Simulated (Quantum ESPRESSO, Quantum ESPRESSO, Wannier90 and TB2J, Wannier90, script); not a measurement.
**NaVS2: a test of exchange couplings that could not be completed**

Aim: exchange couplings of NaVS2 from a Wannier model, and a test of them on the energies of other orders.

Main program and level: Quantum ESPRESSO, Wannier90 and TB2J; PBE, plane waves, collinear spins.

## (1) Set-up

It takes space group R3m (No. 160, trigonal). Conventional cell: a = 3.346 Å, b = 3.346 Å, c = 21.020 Å, α = 90.00°, β = 90.00°, γ = 120.00°. Na has 6 S at 2.80 to 3.07 Å nearest. V has 6 S at 2.27 to 2.39 Å nearest. S has 3 V at 2.27 Å and 3 Na at 3.07 Å nearest. Nearest to S lie 3 V at 2.39 Å and 3 Na at 2.80 Å. Farther neighbours and most contacts between anions are not listed.

Coordinates:

```cif
data_structure
_symmetry_space_group_name_H-M 'P 1'
_symmetry_Int_Tables_number 1
_cell_length_a 7.2681
_cell_length_b 7.2681
_cell_length_c 7.2681
_cell_angle_alpha 26.616
_cell_angle_beta 26.616
_cell_angle_gamma 26.616
_cell_volume 67.94
loop_
_atom_site_label
_atom_site_type_symbol
_atom_site_fract_x
_atom_site_fract_y
_atom_site_fract_z
_atom_site_occupancy
Na1 Na 0.83000 0.83000 0.83000 1
V2 V 0.00000 0.00000 0.00000 1
S3 S 0.61000 0.61000 0.61000 1
S4 S 0.40000 0.40000 0.40000 1
```

The cell is taken from the Crystallography Open Database. 

## (2) Collinear state

Isotropic couplings come from the two spin channels of a collinear state, so this run has no spin–orbit coupling. It also sets the energy scale for the windows.

Starting order: parallel moments.

Input file scf.in:

```
&control
  calculation = 'scf', prefix = 'w', outdir = './tmp', pseudo_dir = './pseudo'
/
&system
  ibrav = 0, nat = 4, ntyp = 3
  ecutwfc = 75
  occupations = 'smearing', smearing = 'fd', degauss = 0.003675
  nbnd = 25
  nspin = 2
  starting_magnetization(2) = 0.231
/
&electrons
  conv_thr = 1e-09, mixing_beta = 0.4, mixing_mode = 'plain', electron_maxstep = 100
/
CELL_PARAMETERS angstrom
 1.67300000 0.96590700 7.00666667
 -1.67300000 0.96590700 7.00666667
 0.00000000 -1.93181400 7.00666667
ATOMIC_SPECIES
 Na 1.0 Na.upf
 V 1.0 V.upf
 S 1.0 S.upf
ATOMIC_POSITIONS crystal
 Na 0.83000000 0.83000000 0.83000000
 V 0.00000000 0.00000000 0.00000000
 S 0.61000000 0.61000000 0.61000000
 S 0.40000000 0.40000000 0.40000000
K_POINTS automatic
 7 7 7 0 0 0
```

The run is started by

```sh
$ OMP_NUM_THREADS=1 mpirun -n 4 pw.x -nk 4 -in scf.in > scf.out
```

Output:

```text
[excerpt: banner, timings and solver notes left out]
Program PWSCF v.7.5 starts
     bravais-lattice index     =            0
     lattice parameter (alat)  =      13.7347  a.u.
     unit-cell volume          =     458.4485 (a.u.)^3
     number of atoms/cell      =            4
     number of atomic types    =            3
     number of electrons       =        34.00
     number of Kohn-Sham states=           25
     kinetic-energy cutoff     =      75.0000  Ry
     charge density cutoff     =     300.0000  Ry
     scf convergence threshold =      1.0E-09
     mixing beta               =       0.4000
     number of iterations used =            8  plain     mixing
     Exchange-correlation= PBE
                           (   1   4   3   4   0   0   0)
     celldm(1)=  13.734719  celldm(2)=   0.000000  celldm(3)=   0.000000
     celldm(4)=   0.000000  celldm(5)=   0.000000  celldm(6)=   0.000000
     crystal axes: (cart. coord. in units of alat)
               a(1) = (   0.230184   0.132897   0.964030 )
               a(2) = (  -0.230184   0.132897   0.964030 )
               a(3) = (   0.000000  -0.265794   0.964030 )
     reciprocal axes: (cart. coord. in units 2 pi/alat)
               b(1) = (  2.172176  1.254106  0.345771 )
               b(2) = ( -2.172176  1.254106  0.345771 )
               b(3) = (  0.000000 -2.508213  0.345771 )
     PseudoPot. # 1 for Na read from file:
     ./pseudo/Na.upf
     Pseudo is Norm-conserving, Zval =  9.0
     Generated using ONCVPSP code by D. R. Hamann
     PseudoPot. # 2 for V  read from file:
     ./pseudo/V.upf
     Pseudo is Norm-conserving + core correction, Zval = 13.0
     Generated using ONCVPSP code by D. R. Hamann
     PseudoPot. # 3 for S  read from file:
     ./pseudo/S.upf
     Pseudo is Norm-conserving + core correction, Zval =  6.0
     Generated using ONCVPSP code by D. R. Hamann
     atomic species   valence    mass     pseudopotential
     Na                9.00     1.00000     Na( 1.00)
     V                13.00     1.00000     V ( 1.00)
     S                 6.00     1.00000     S ( 1.00)
     Starting magnetic structure
     atomic species   magnetization
     Na              0.000
     V               0.231
     S               0.000
[... cut ...]
          k =-0.3103 1.6124 0.1482 (  5025 PWs)   bands (ev):
   -54.1987 -43.7154 -28.1618 -28.1165 -28.0612 -15.7062 -15.6632 -15.6012
    -4.2151  -3.6498   3.5446   4.1237   5.1323   5.4692   6.2302   6.4898
     9.9254  10.7299  11.2220  11.9631  12.3342  13.4654  15.8576  16.4740
    16.7595
          k = 1.5516 0.8958-0.1976 (  5039 PWs)   bands (ev):
   -54.2011 -43.7169 -28.1671 -28.0969 -28.0457 -15.6912 -15.6514 -15.6058
    -4.6939  -3.8153   3.7811   4.3452   5.1162   5.7810   6.6688   7.2007
     9.5197  10.9271  11.1018  11.6280  12.5687  13.5947  15.6288  16.5412
    16.8059
          k = 0.0000-0.0000 0.4446 (  4989 PWs)   bands (ev):
   -54.2064 -43.7204 -28.1792 -28.0306 -28.0306 -15.6395 -15.6395 -15.6164
    -5.5961  -4.1610   3.4268   5.6235   5.6255   5.6255   8.5459   8.5459
     9.9954   9.9954  10.7103  12.2647  12.8591  12.8591  14.7745  16.1533
    17.8249
          k = 0.0000 2.1499 0.1482 (  5037 PWs)   bands (ev):
   -54.2049 -43.7194 -28.1755 -28.0511 -28.0352 -15.6558 -15.6433 -15.6132
    -5.3424  -4.0612   3.7268   4.6093   5.6880   6.4442   7.1060   7.9203
    10.0383  10.6055  11.0113  11.5430  12.6264  13.0692  15.7326  16.9926
    17.6601
     the Fermi energy is     9.3389 ev
!    total energy              =    -283.45310899 Ry
     estimated scf accuracy    <          2.2E-10 Ry
     smearing contrib. (-TS)   =      -0.00259713 Ry
     internal energy E=F+TS    =    -283.45051186 Ry
     The total energy is F=E-TS. E is the sum of the following terms:
     one-electron contribution =    -159.44273826 Ry
     hartree contribution      =      91.76678565 Ry
     xc contribution           =     -49.74649932 Ry
     ewald contribution        =    -166.02805992 Ry
     total magnetization       =     1.91 Bohr mag/cell
     absolute magnetization    =     2.02 Bohr mag/cell
     convergence has been achieved in  15 iterations
     XML data file, charge density, pseudopotentials, collected wavefunctions
     Called by init_run:
     Called by electrons:
     Called by c_bands:
     Called by *egterg:
     Called by h_psi:
                                        0.00s GPU  (    1350 calls)
     General routines
     Parallel routines
=------------------------------------------------------------------------------=
   JOB DONE.
=------------------------------------------------------------------------------=
=------------------------------------------------------------------------------=
   JOB DONE.
=------------------------------------------------------------------------------=
```

Wall time 5.7 min (4 MPI ranks of Arm Neoverse V1, shared host); 23 min of CPU time.

Read from the output:

```yaml
fermi_energy: 9.339 eV
magnetization: 1.91 μB
absolute_magnetization: 2.02 μB
```

Spin moment in the sphere by atom:

| atom | spin moment in the sphere (μB) |
| --- | --- |
| Na1 | 0.02 |
| V2 | 1.45 |
| S3 | 0.00 |
| S4 | 0.00 |

The run ends ferromagnetic, in the typed pattern.

## (3) Non-self-consistent run

This interface needs every point of a uniform mesh, without symmetry, and many empty states for the outer window.

Input file nscf.in:

```
&control
  calculation = 'nscf', prefix = 'w', outdir = './tmp', pseudo_dir = './pseudo', verbosity = 'low'
/
&system
  ibrav = 0, nat = 4, ntyp = 3
  ecutwfc = 75
  occupations = 'smearing', smearing = 'fd', degauss = 0.003675
  nbnd = 31
  nspin = 2
  starting_magnetization(2) = 0.231
  nosym = .true., noinv = .true.
/
&electrons
  conv_thr = 1e-09, mixing_beta = 0.4, mixing_mode = 'plain', electron_maxstep = 100, diago_full_acc = .true.
/
CELL_PARAMETERS angstrom
 1.67300000 0.96590700 7.00666667
 -1.67300000 0.96590700 7.00666667
 0.00000000 -1.93181400 7.00666667
ATOMIC_SPECIES
 Na 1.0 Na.upf
 V 1.0 V.upf
 S 1.0 S.upf
ATOMIC_POSITIONS crystal
 Na 0.83000000 0.83000000 0.83000000
 V 0.00000000 0.00000000 0.00000000
 S 0.61000000 0.61000000 0.61000000
 S 0.40000000 0.40000000 0.40000000
K_POINTS crystal
125
 0.0000000000 0.0000000000 0.0000000000 0.00800000
 0.0000000000 0.0000000000 0.2000000000 0.00800000
 0.0000000000 0.0000000000 0.4000000000 0.00800000
 ... (the rest of the uniform mesh)
```

The run is started by

```sh
$ OMP_NUM_THREADS=1 mpirun -n 4 pw.x -nk 4 -in nscf.in > nscf.out
```

Output:

```text
[excerpt: banner, timings and solver notes left out]
[banner, memory and clock lines left out]
     bravais-lattice index     =            0
     lattice parameter (alat)  =      13.7347  a.u.
     unit-cell volume          =     458.4485 (a.u.)^3
     number of atoms/cell      =            4
     number of atomic types    =            3
     number of electrons       =        34.00
     number of Kohn-Sham states=           31
     kinetic-energy cutoff     =      75.0000  Ry
     charge density cutoff     =     300.0000  Ry
[...]
new r_m :   0.1288 (alat units)  1.7691 (a.u.) for type    3
     The potential is recalculated from file :
     ./tmp/w.save/charge-density
     Starting wfcs are   23 randomized atomic wfcs +    8 random wfcs
     Band Structure Calculation
     End of band structure calculation
     Number of k-points >= 100: set verbosity='high' to print the bands.
     the Fermi energy is     9.3455 ev
     (compare with:     9.3389 eV, computed in scf)
     XML data file, pseudopotentials, collected wavefunctions
                                        0.00s GPU  (    3235 calls)
                                        0.00s GPU  (    3235 calls)
```

It took 11 min on 4 MPI ranks.

## (4) The interface to Wannier90, spin up

Overlaps and projections are written for Wannier90; the same call with spin_component = 'down' serves the other channel.

Input file pw2wan.in:

```
&inputpp
  outdir = './tmp', prefix = 'w', seedname = 'w_up'
  write_mmn = .true., write_amn = .true., spin_component = 'up'
/
```

The run is started by

```sh
$ OMP_NUM_THREADS=1 mpirun -n 4 pw2wannier90.x -in pw2wan.in > pw2wannier90_up.out
```

Output:

```text
[excerpt: banner, timings and solver notes left out]
[banner, memory and clock lines left out]
     Reading nscf_save data
     ./tmp/w.save/
     IMPORTANT: XC functional enforced from input :
     Exchange-correlation= PBE
                           (   1   4   3   4   0   0   0)
     Any further DFT definition will be discarded
     Please, verify this is what you really want
     Reading collected, re-writing distributed wavefunctions
      Spin CASE ( up )
  Wannier mode is: standalone
  -----------------
  *** Reading nnkp
  -----------------
[...]
[... cut ...]
   -0.000000    0.000000    1.156836  1  2  1    1.000000
   -0.000000    0.000000    1.156836  1  3  1    1.000000
  Reading data about k-point neighbours
  All neighbours are found
  Opening pp-files
  *** Compute  A projections
  Number of local k points =      250
  AMN calculated
  ---------------
  *** Compute  M
  ---------------
  Number of local k points =      250
  MMN calculated
  *** Orbital terms are not computed
  *** SHC terms are not computed
  ----------------
  *** Write bands
  ----------------
  *** Plot info is not printed
  *** Parity info is not printed
  ------------
  *** Stop pp
  ------------
     Internal routines:
     Internal routines:
```

It took 44 s on 4 MPI ranks.

## (5) Wannier90, spin up

Wannier90 first disentangles the subspace, then fixes the gauge.

Input file w_up.win:

```
num_wann = 14
num_bands = 23
exclude_bands = 1-8
dis_win_max = 20.22
dis_froz_max = 12.34
dis_num_iter = 200
dis_conv_tol = 1e-7
dis_mix_ratio = 0.8
num_iter = 100
conv_tol = 1e-6
conv_window = 4
num_print_cycles = 50
guiding_centres = true
write_hr = true
write_xyz = true
begin projections
f=0.000000,0.000000,0.000000:s;d
f=0.610000,0.610000,0.610000:s;p
f=0.400000,0.400000,0.400000:s;p
end projections
begin unit_cell_cart
ang
 1.67300000 0.96590700 7.00666667
 -1.67300000 0.96590700 7.00666667
 0.00000000 -1.93181400 7.00666667
end unit_cell_cart
begin atoms_frac
Na 0.83000000 0.83000000 0.83000000
V 0.00000000 0.00000000 0.00000000
S 0.61000000 0.61000000 0.61000000
S 0.40000000 0.40000000 0.40000000
end atoms_frac
mp_grid = 5 5 5
begin kpoints
 0.0000000000 0.0000000000 0.0000000000
 0.0000000000 0.0000000000 0.2000000000
 0.0000000000 0.0000000000 0.4000000000
 ... (the rest of the uniform mesh)
end kpoints
```

The run is started by

```sh
$ OMP_NUM_THREADS=1 mpirun -n 4 wannier90.x w_up > wannier90_up.out
```

Output:

```text
[excerpt: banners, tables of k-points and intermediate centres left out]
                                    SYSTEM
                                    ------
                              Lattice Vectors (Ang)
                    a_1     1.673000   0.965907   7.006667
                    a_2    -1.673000   0.965907   7.006667
                    a_3     0.000000  -1.931814   7.006667
                   Unit Cell Volume:      67.93506  (Ang^3)
                        Reciprocal-Space Vectors (Ang^-1)
                    b_1     1.877820   1.084160   0.298915
[...]
 All done: wannier90 exiting
```

This step gave:

```yaml
gauge_invariant_spread: 15.80 Å²
diagonal_spread: 4.260 Å²
off_diagonal_spread: 20.43 Å²
total_spread: 40.49 Å²
```

Interpolated by postw90 (geninterp) along a path through the zone, the model misses the run's bands near the Fermi energy by 98 meV r.m.s. (457 meV at most).

[end of part 1 of 2]

[Logs and program files are shortened in this print: banners, set-up blocks, solver, clock and traceback lines can be left out without a mark of their own.]

[Logs are printed without paths, hosts, clocks, repeated set-up lines and the standing remarks that a program may print on its own settings, such as how far it seeks lower states.]

[Hosts, paths, dates, database ids (printed as entryN), source tags and the programs' standing remarks are cut or masked in the printed files.]

[Where a cell is said to come from a database of computed structures, the database is the Materials Project.]

[Lattice constants of own cells that a recipe calls measured were typed without a cited source.]
